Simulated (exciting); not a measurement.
# Ag3SI: the Ag L₃ edge from the Bethe–Salpeter equation

Wanted: the near-edge spectrum and the bound core excitons at the Ag L₃ edge of Ag3SI.

Calculated with exciting sodium; X-ray absorption, core-level Bethe-Salpeter equation, exchange and statically screened direct term, Tamm-Dancoff, all-electron LAPW+lo LDA.

**1. The structure**

The structure is cubic, space group Pm-3m (No. 221). Conventional cell: a = 4.890 Å, b = 4.890 Å, c = 4.890 Å, α = 90.00°, β = 90.00°, γ = 90.00°. Nearest to I lie 12 Ag at 3.46 Å. Ag has 2 S at 2.44 Å and 4 I at 3.46 Å and 8 Ag at 3.46 Å nearest. Nearest to S lie 6 Ag at 2.44 Å. Farther neighbours and most contacts between anions are not listed.

Structure file:

```
I Ag S
1.0
     4.89000    0.00000    0.00000
     0.00000    4.89000    0.00000
     0.00000    0.00000    4.89000
I Ag S
1 3 1
Direct
  0.00000 0.00000 0.00000
  0.50000 0.00000 0.50000
  0.00000 0.50000 0.50000
  0.50000 0.50000 0.00000
  0.50000 0.50000 0.50000
```

Differences between curves are given as r.m.s. difference over r.m.s. height.

**2. The self-consistent potential**

The species files are the program's own, with muffin-tin radii set in the input.

The input, input.xml:

```
<input>
  <title>Ag3SI</title>
  <structure speciespath="." autormt="false" epslat="1.0e-5">
    <crystal>
      <basevect>9.2407607477 0.0000000000 0.0000000000</basevect>
      <basevect>0.0000000000 9.2407607477 0.0000000000</basevect>
      <basevect>0.0000000000 0.0000000000 9.2407607477</basevect>
    </crystal>
    <species speciesfile="I.xml" rmt="2.300">
      <atom coord="0.0000000000 0.0000000000 0.0000000000"/>
    </species>
    <species speciesfile="Ag.xml" rmt="2.240">
      <atom coord="0.5000000000 0.0000000000 0.5000000000"/>
      <atom coord="0.0000000000 0.5000000000 0.5000000000"/>
      <atom coord="0.5000000000 0.5000000000 0.0000000000"/>
    </species>
    <species speciesfile="S.xml" rmt="2.242">
      <atom coord="0.5000000000 0.5000000000 0.5000000000"/>
    </species>
  </structure>
  <groundstate do="fromscratch" xctype="LDA_PW" ngridk="3 3 3" rgkmax="7" gmaxvr="14" nempty="8" swidth="0.001" maxscl="100" epsengy="1e-5"/>
</input>
```

Run with:

```console
> OMP_NUM_THREADS=1 mpirun -n 4 exciting
```

Numbers of over 12 decimals in the logs are rounded to 6 here.

The program printed:

```text
EXCITING SODIUM started
********************************************************************************
* Ground-state run starting from atomic densities                              *
********************************************************************************
+ Starting initialization                                                      +
[... lattice and species ...]
 Spin treatment                             :    spin-unpolarised
 Number of Bravais lattice symmetries       :      48
[...]
+ Self-consistent loop stopped                                                 +
 STATE.OUT is written
********************************************************************************
* Groundstate module stopped                                                   *
********************************************************************************
 Total time spent (seconds)                 :        44.37
- CAUTION! Warnings have been written in file WARNING.OUT !                    -
| EXCITING SODIUM stopped                                                      =
[key lines of the parts left out:]
Total energy                               :    -23448.55978208
Fermi energy                               :         0.16969323
```

Elapsed: 46 s, on 4 MPI ranks of Intel Xeon at 2.70GHz, shared host.

The warnings file holds hints only, no warning.

The mesh shows a gap of 0.85 eV. Core levels (Dirac, from the valence top):

```tsv
atom	level	energy (eV)
Ag	2s1/2	-3718.7
Ag	2p1/2	-3457.6
Ag	2p3/2	-3282.5
Ag	3s1/2	-677.8
Ag	3p1/2	-573.8
Ag	3p3/2	-542.9
Ag	3d3/2	-358.1
Ag	3d5/2	-351.9
```

**3. A richer basis for the empty states**

Each species file gets more local orbitals, built from u and its energy derivative at 0.15 Ha and u at 0.9 Ha.

input.xml is that of step 2.

The input, SPECIES.xml, added lines:

```
<lo l="L">  <!-- L = 0, 1, 2 -->
  <wf matchingOrder="0" trialEnergy="0.1500" searchE="false"/>
  <wf matchingOrder="1" trialEnergy="0.1500" searchE="false"/>
  <wf matchingOrder="0" trialEnergy="0.9000" searchE="false"/>
</lo>
```

Run with:

```console
> OMP_NUM_THREADS=1 mpirun -n 4 exciting
```

The program printed:

```text
EXCITING SODIUM started
********************************************************************************
* Ground-state run starting from atomic densities                              *
********************************************************************************
+ Starting initialization                                                      +
[... lattice and species ...]
 Spin treatment                             :    spin-unpolarised
 Number of Bravais lattice symmetries       :      48
[...]
+ Self-consistent loop stopped                                                 +
 STATE.OUT is written
********************************************************************************
* Groundstate module stopped                                                   *
********************************************************************************
 Total time spent (seconds)                 :        44.96
- CAUTION! Warnings have been written in file WARNING.OUT !                    -
| EXCITING SODIUM stopped                                                      =
[key lines of the parts left out:]
Total energy                               :    -23448.56134344
Fermi energy                               :         0.17014972
```

Wall time 46 s (4 MPI ranks).

Against the first ground state the total energy moves by -8 meV an atom and the gap by 0.00 eV.

**4. Screening, kernels and BSE for Ag atom 2**

The absorber has 2 S at 2.44 Å (linear, site symmetry 4/mmm).

input.xml, as its differences from that of step 3:

```diff
@@ -20,3 +20,19 @@
   </structure>
-  <groundstate do="fromscratch" xctype="LDA_PW" ngridk="3 3 3" rgkmax="7" gmaxvr="14" nempty="8" swidth="0.001" maxscl="100" epsengy="1e-5"/>
+  <groundstate do="skip" xctype="LDA_PW" ngridk="3 3 3" rgkmax="7" gmaxvr="14" nempty="8" swidth="0.001" maxscl="100" epsengy="1e-5"/>
+  <xs xstype="BSE" ngridk="3 3 3" ngridq="3 3 3" vkloff="0.097 0.273 0.493" rgkmax="7" nempty="44" gqmax="3" lmaxapwwf="5" lmaxemat="3" broad="0.04410" tevout="true">
+    <energywindow intv="120.219 121.836" points="439"/>
+    <screening screentype="full" nempty="72"/>
+    <BSE xas="true" xasspecies="2" xasatom="1" xasedge="L3" bsetype="singlet" nstlxas="1 40"/>
+    <qpointset>
+      <qpoint>0 0 0</qpoint>
+    </qpointset>
+    <plan>
+      <doonly task="xsgeneigvec"/>
+      <doonly task="writepmatxs"/>
+      <doonly task="scrgeneigvec"/>
+      <doonly task="scrwritepmat"/>
+      <doonly task="screen"/>
+      <doonly task="scrcoulint"/>
+    </plan>
+  </xs>
 </input>
```

The input, input.xml for the exchange start (cutoff and plan only):

```
  gqmax="2"
  <plan>
    <doonly task="exccoulint"/>
  </plan>
```

The input, input.xml for the last start (plan only):

```
  <plan>
    <doonly task="bse"/>
  </plan>
```

Run with:

```console
> OMP_NUM_THREADS=1 mpirun -n 4 exciting
> OMP_NUM_THREADS=1 mpirun -n 4 exciting
> OMP_NUM_THREADS=4 exciting
```

The program printed:

```text
| EXCITING SODIUM started for task xsgeneigvec ( 301)                          =
One-shot GS runs for BSE calculations
One-shot GS runs for k+qmt/2 grids
Info(xsgeneigvec): Generating eigenvectors for Q-point      1
Info(xsgeneigvec): Generation of eigenvectors finished
| EXCITING SODIUM started for task writepmatxs ( 320)                          =
Info(writepmatxs): Momentum matrix elements finished
| EXCITING SODIUM started for task scrgeneigvec ( 401)                         =
One-shot GS runs for BSE calculations
One-shot GS runs for k+qmt/2 grids
[...]
Info(setup_bse_block): Setting up RR part of hamiltonian
Info(setup_bse_block): Singlet spin state
Info(bse): Diagonalizing RR Hamiltonian (TDA)
Info(bse): Invoking Lapack routine ZHEEVR
      4320 eigen solutions found in the interval:
         i1=       1 i2=    4320
Info(bse): Writing excition energies and oscillator strengths to text file.
Info(makespectrum_dist): Making spectrum using formula for coupling with time reversed AR basis.
Info(makespectrum_dist): Using formalism for vanishing momentum transfer.
Info(writederived): Writing quantities derived from the macroscopic dielectric function.
Info(bselauncher): Spectrum finished for iqmt=  1
Info(bselauncher): All done for BSE type singlet
```

It took 16 min on 4 MPI ranks.

Wall time by task: xsgeneigvec 9.4 s, writepmatxs 13 s, scrgeneigvec 7.5 s, scrwritepmat 11 s, screen 77 s, scrcoulint 2.8 min, exccoulint 10 min, bse 91 s.

The Ag L₃ spectrum of Ag atom 2 (energy from the Kohn–Sham onset, core level to the lowest empty state found on the meshes used, 3283.32 eV; the ground-state mesh sets it, and the shifted mesh has its lowest transition 0.35 eV above it; Im ε scaled to the maximum of the singlet run; cut below the end of the band set):

```tsv
E (eV)	Im ε
-8.5	0.03
-8.0	0.03
-7.5	0.03
-7.0	0.04
-6.5	0.04
-6.0	0.04
-5.5	0.05
-5.0	0.05
-4.5	0.06
-4.0	0.07
-3.5	0.08
-3.0	0.09
-2.5	0.11
-2.0	0.13
-1.5	0.16
-1.0	0.21
-0.5	0.29
0.0	0.39
0.5	0.49
1.0	0.58
1.5	0.64
2.0	0.68
2.5	0.72
3.0	0.77
3.5	0.81
4.0	0.80
4.5	0.76
5.0	0.71
5.5	0.69
6.0	0.70
6.5	0.73
7.0	0.78
7.5	0.85
8.0	0.93
8.5	0.99
9.0	0.99
9.5	0.96
10.0	0.93
10.5	0.89
11.0	0.86
11.5	0.83
12.0	0.80
12.5	0.76
13.0	0.74
13.5	0.74
14.0	0.76
14.5	0.78
15.0	0.82
15.5	0.85
16.0	0.88
16.5	0.89
17.0	0.89
17.5	0.89
18.0	0.87
18.5	0.82
19.0	0.79
```

Maxima (height): 3.6 eV (0.81), 8.8 eV (1.00) and 16.8 eV (0.89).

The Hamiltonian has 4320 rows. The lowest groups of eigenvalues and the brightest ones, on the scale above (the program counts from the shifted mesh's onset, 0.35 eV higher). Core spinors bring spin-forbidden partners, so dark means forbidden by spin or by symmetry, and the shifted mesh splits states that symmetry would keep together:

```tsv
energy (eV)	states within 10 meV	relative strength
0.089	4	0.0075
0.248	4	1.00
0.551	4	0.22
0.640	4	0.016
0.677	4	0.055
0.870	4	0.025
2.873	8	0.52
3.449	4	0.51
3.522	4	0.48
8.156	4	0.60
8.234	4	0.67
10.354	8	0.49
```

**5. Independent particles**

input.xml, as its differences from that of step 4:

```diff
@@ -24,3 +24,3 @@
     <screening screentype="full" nempty="72"/>
-    <BSE xas="true" xasspecies="2" xasatom="1" xasedge="L3" bsetype="singlet" nstlxas="1 40"/>
+    <BSE xas="true" xasspecies="2" xasatom="1" xasedge="L3" bsetype="IP" nstlxas="1 40"/>
     <qpointset>
@@ -29,8 +29,3 @@
     <plan>
-      <doonly task="xsgeneigvec"/>
-      <doonly task="writepmatxs"/>
-      <doonly task="scrgeneigvec"/>
-      <doonly task="scrwritepmat"/>
-      <doonly task="screen"/>
-      <doonly task="scrcoulint"/>
+      <doonly task="bse"/>
     </plan>
```

Run with:

```console
> OMP_NUM_THREADS=4 exciting
```

The program printed:

```text
| EXCITING SODIUM started for task bse ( 445)                                  =
Info(bselauncher): Init time:    1.279577
Info(bselauncher): Setting up and diagonalizing BSE Hamiltonian.
Info(bselauncher): Using momentum transfer vectors from list :   1 to  1
Info(bselauncher): Distributing qmt-points over   1 processes.
Info(bselauncher): BSE type: IP
Info(bselauncher): Momentum transfer list index: iqmt=  1
Info(bselauncher): Momentum transfer: vqmtl=   0.000   0.000   0.000
Info(bse): Inspecting occupations...
Info(setranges_modxs): Number of non-reduced k-points:       27
[...]
highest unoccupied state:  80
  Opening gap with a scissor of:      0.000/H      0.000/eV
Info(select_transitions): Number of participating transitions:    4320
Info(bse): Selecting transitions...
Info(bse):bsegap (eV):  3283.667032
Info(bse): IP requested, nothing much to do
Info(bse): Writing excition energies and oscillator strengths to text file.
Info(makespectrum_dist): Making spectrum using formula for coupling with time reversed AR basis.
Info(makespectrum_dist): Using formalism for vanishing momentum transfer.
Info(writederived): Writing quantities derived from the macroscopic dielectric function.
Info(bselauncher): Spectrum finished for iqmt=  1
Info(bselauncher): All done for BSE type IP
```

The job ended after 3 s (4 threads).

Maxima (height): 4.5 eV (0.70), 10.0 eV (0.88) and 18.3 eV (1.03). Against the singlet run the r.m.s. difference is 18 %. Moving the earlier curve by +1.3 eV leaves 11 %. The highest maximum lies at 18.3 eV (1.03), against 8.8 eV (1.00).

**6. Exchange alone**

input.xml, as its differences from that of step 5:

```diff
@@ -24,3 +24,3 @@
     <screening screentype="full" nempty="72"/>
-    <BSE xas="true" xasspecies="2" xasatom="1" xasedge="L3" bsetype="IP" nstlxas="1 40"/>
+    <BSE xas="true" xasspecies="2" xasatom="1" xasedge="L3" bsetype="RPA" nstlxas="1 40"/>
     <qpointset>
```

Run with:

```console
> OMP_NUM_THREADS=4 exciting
```

The program printed:

```text
| EXCITING SODIUM started for task bse ( 445)                                  =
Info(bselauncher): Init time:    1.645109
Info(bselauncher): Setting up and diagonalizing BSE Hamiltonian.
Info(bselauncher): Using momentum transfer vectors from list :   1 to  1
Info(bselauncher): Distributing qmt-points over   1 processes.
Info(bselauncher): BSE type: RPA
Info(bselauncher): Momentum transfer list index: iqmt=  1
Info(bselauncher): Momentum transfer: vqmtl=   0.000   0.000   0.000
Info(bse): Inspecting occupations...
Info(setranges_modxs): Number of non-reduced k-points:       27
[...]
Info(setup_bse_block): Setting up RR part of hamiltonian
Info(setup_bse_block): Using RPA approximation
Info(bse): Diagonalizing RR Hamiltonian (TDA)
Info(bse): Invoking Lapack routine ZHEEVR
      4320 eigen solutions found in the interval:
         i1=       1 i2=    4320
Info(bse): Writing excition energies and oscillator strengths to text file.
Info(makespectrum_dist): Making spectrum using formula for coupling with time reversed AR basis.
Info(makespectrum_dist): Using formalism for vanishing momentum transfer.
Info(writederived): Writing quantities derived from the macroscopic dielectric function.
Info(bselauncher): Spectrum finished for iqmt=  1
Info(bselauncher): All done for BSE type RPA
```

Wall time 1.7 min (4 threads).

Maxima (height): 4.5 eV (0.70), 10.0 eV (0.88) and 18.3 eV (1.03). The spectrum is that of the independent-particle run within 1 %.

**7. Another input**

In this try the input is made faulty on purpose, to show what that does.

input.xml, as its differences from that of step 6:

```diff
@@ -21,6 +21,6 @@
   <groundstate do="skip" xctype="LDA_PW" ngridk="3 3 3" rgkmax="7" gmaxvr="14" nempty="8" swidth="0.001" maxscl="100" epsengy="1e-5"/>
-  <xs xstype="BSE" ngridk="3 3 3" ngridq="3 3 3" vkloff="0.097 0.273 0.493" rgkmax="7" nempty="44" gqmax="3" lmaxapwwf="5" lmaxemat="3" broad="0.04410" tevout="true">
+  <xs xstype="BSE" ngridk="2 2 2" ngridq="2 2 2" vkloff="0 0 0" rgkmax="7" nempty="44" gqmax="3" lmaxapwwf="5" lmaxemat="3" broad="0.04410" tevout="true">
     <energywindow intv="120.219 121.836" points="439"/>
     <screening screentype="full" nempty="72"/>
-    <BSE xas="true" xasspecies="2" xasatom="1" xasedge="L3" bsetype="RPA" nstlxas="1 40"/>
+    <BSE xas="true" xasspecies="2" xasatom="1" xasedge="L3" bsetype="singlet" nstlxas="1 40"/>
     <qpointset>
@@ -29,3 +29,8 @@
     <plan>
-      <doonly task="bse"/>
+      <doonly task="xsgeneigvec"/>
+      <doonly task="writepmatxs"/>
+      <doonly task="scrgeneigvec"/>
+      <doonly task="scrwritepmat"/>
+      <doonly task="screen"/>
+      <doonly task="scrcoulint"/>
     </plan>
```

The input, input.xml for the exchange start (cutoff and plan only):

```
  gqmax="2"
  <plan>
    <doonly task="exccoulint"/>
  </plan>
```

The input, input.xml for the last start (plan only):

```
  <plan>
    <doonly task="bse"/>
  </plan>
```

Run with:

```console
> OMP_NUM_THREADS=1 mpirun -n 4 exciting
> OMP_NUM_THREADS=1 mpirun -n 4 exciting
> OMP_NUM_THREADS=4 exciting
```

The program printed:

```text
| EXCITING SODIUM started for task xsgeneigvec ( 301)                          =
One-shot GS runs for BSE calculations
One-shot GS runs for k+qmt/2 grids
Info(xsgeneigvec): Generating eigenvectors for Q-point      1
Info(xsgeneigvec): Generation of eigenvectors finished
| EXCITING SODIUM started for task writepmatxs ( 320)                          =
Info(writepmatxs): Momentum matrix elements finished
| EXCITING SODIUM started for task scrgeneigvec ( 401)                         =
One-shot GS runs for BSE calculations
One-shot GS runs for k+qmt/2 grids
[...]
Info(setup_bse_block): Setting up RR part of hamiltonian
Info(setup_bse_block): Singlet spin state
Info(bse): Diagonalizing RR Hamiltonian (TDA)
Info(bse): Invoking Lapack routine ZHEEVR
      1280 eigen solutions found in the interval:
         i1=       1 i2=    1280
Info(bse): Writing excition energies and oscillator strengths to text file.
Info(makespectrum_dist): Making spectrum using formula for coupling with time reversed AR basis.
Info(makespectrum_dist): Using formalism for vanishing momentum transfer.
Info(writederived): Writing quantities derived from the macroscopic dielectric function.
Info(bselauncher): Spectrum finished for iqmt=  1
Info(bselauncher): All done for BSE type singlet
```

Wall time 4.7 min (4 MPI ranks).

Wall time by task: xsgeneigvec 7.3 s, writepmatxs 8.4 s, scrgeneigvec 4.3 s, scrwritepmat 8.3 s, screen 31 s, scrcoulint 38 s, exccoulint 3 min, bse 3.8 s.

The input has a fault: a coarse mesh through the zone centre samples only symmetric points. In all it changes the k mesh from 3×3×3 to 2×2×2 and mesh offset from shifted to 0 0 0. Against the singlet run the r.m.s. difference is 11 %. The highest maximum lies at 8.1 eV (0.96), against 8.8 eV (1.00). The first bright state moves from 0.25 to -0.34 eV. The lowest bare transition of this run lies at 0.00 eV, against 0.35. A coarse mesh samples few band energies, and it inflates the long-range part of the attraction. Symmetric points repeat the same band energies.

```tsv
E (eV)	first run	this run
-8.0	0.03	0.03
-7.0	0.04	0.03
-6.0	0.04	0.04
-5.0	0.05	0.05
-4.0	0.07	0.07
-3.0	0.09	0.09
-2.0	0.13	0.14
-1.0	0.21	0.24
0.0	0.39	0.35
1.0	0.58	0.42
2.0	0.68	0.52
3.0	0.77	0.80
4.0	0.80	0.90
5.0	0.71	0.76
6.0	0.70	0.74
7.0	0.78	0.83
8.0	0.93	0.96
9.0	0.99	0.85
10.0	0.93	0.73
11.0	0.86	0.79
12.0	0.80	0.82
13.0	0.74	0.81
14.0	0.76	0.74
15.0	0.82	0.87
16.0	0.88	0.90
17.0	0.89	0.91
18.0	0.87	0.93
19.0	0.79	0.79
```

**8. The levels of theory side by side**

```tsv
level	curve passes 0.15 (eV)	highest maximum (eV)	its height
IP	-0.4	18.3	1.03
RPA	-0.4	18.3	1.03
singlet	-1.7	8.8	1.00
```

```tsv
E (eV)	IP	RPA	singlet
-8.0	0.02	0.02	0.03
-7.0	0.03	0.03	0.04
-6.0	0.03	0.03	0.04
-5.0	0.04	0.04	0.05
-4.0	0.05	0.05	0.07
-3.0	0.06	0.06	0.09
-2.0	0.08	0.08	0.13
-1.0	0.11	0.11	0.21
0.0	0.18	0.18	0.39
1.0	0.32	0.32	0.58
2.0	0.48	0.48	0.68
3.0	0.58	0.58	0.77
4.0	0.67	0.67	0.80
5.0	0.68	0.68	0.71
6.0	0.60	0.60	0.70
7.0	0.62	0.62	0.78
8.0	0.70	0.70	0.93
9.0	0.84	0.84	0.99
10.0	0.88	0.88	0.93
11.0	0.87	0.87	0.86
12.0	0.85	0.85	0.80
13.0	0.79	0.79	0.74
14.0	0.76	0.76	0.76
15.0	0.80	0.80	0.82
16.0	0.89	0.89	0.88
17.0	0.97	0.97	0.89
18.0	1.02	1.02	0.87
19.0	1.01	1.01	0.79
```

**9. Summary of results**

| Property | Result |
| --- | --- |
| absorber and edge | Ag L₃, atom 2 |
| surroundings | 2 S at 2.44 Å (linear, site symmetry 4/mmm) |
| first bright state | 0.25 eV from the Kohn–Sham onset, on this mesh |
| highest maximum | 8.8 eV |
| cost of the BSE run | 16 min on 4 MPI ranks of Intel Xeon at 2.70GHz, shared host; the last task ran on as many threads |

In words: Is a core exciton bound? Undecided on this mesh: the first bright state (over 5 % of the brightest) lies at 0.25 eV from the Kohn–Sham onset and at -0.10 eV from the lowest bare transition of its own mesh; weaker or dark states reach down to 0.09 eV. Exchange alone changes the independent-particle spectrum by 0.0 % r.m.s. A mesh of 27 points doesn't converge binding energies, and fine structure above the first lines is partly noise of the mesh. Exchange and the short-range direct term aren't converged in the kernel cutoff. The zero comes from the unshifted 3×3×3 ground-state mesh; it is exact only where the band minimum lies on that mesh. The conduction states carry no spin here, so the exchange coupling to the spinor core hole is only partly held. This core level is treated alone, with no coupling to its spin–orbit partner. The Kohn–Sham onset, 3283 eV, is no photon energy (tabulated edge of the element: 3351 eV): the scale needs a rigid shift. Bands and screening come from semilocal DFT, whose small gap overscreens. Vibrations and energy-dependent lifetimes are left out. The structure is a published determination, not relaxed.

[Banner, clock and machine lines of the logs are left out without a mark of their own.]

[Logs are printed without paths, hosts, clocks, repeated set-up lines and the standing remarks that a program may print on its own settings, such as how far it seeks lower states.]

[Hosts, paths, dates, database ids (printed as entryN), source tags and the programs' standing remarks are cut or masked in the printed files.]
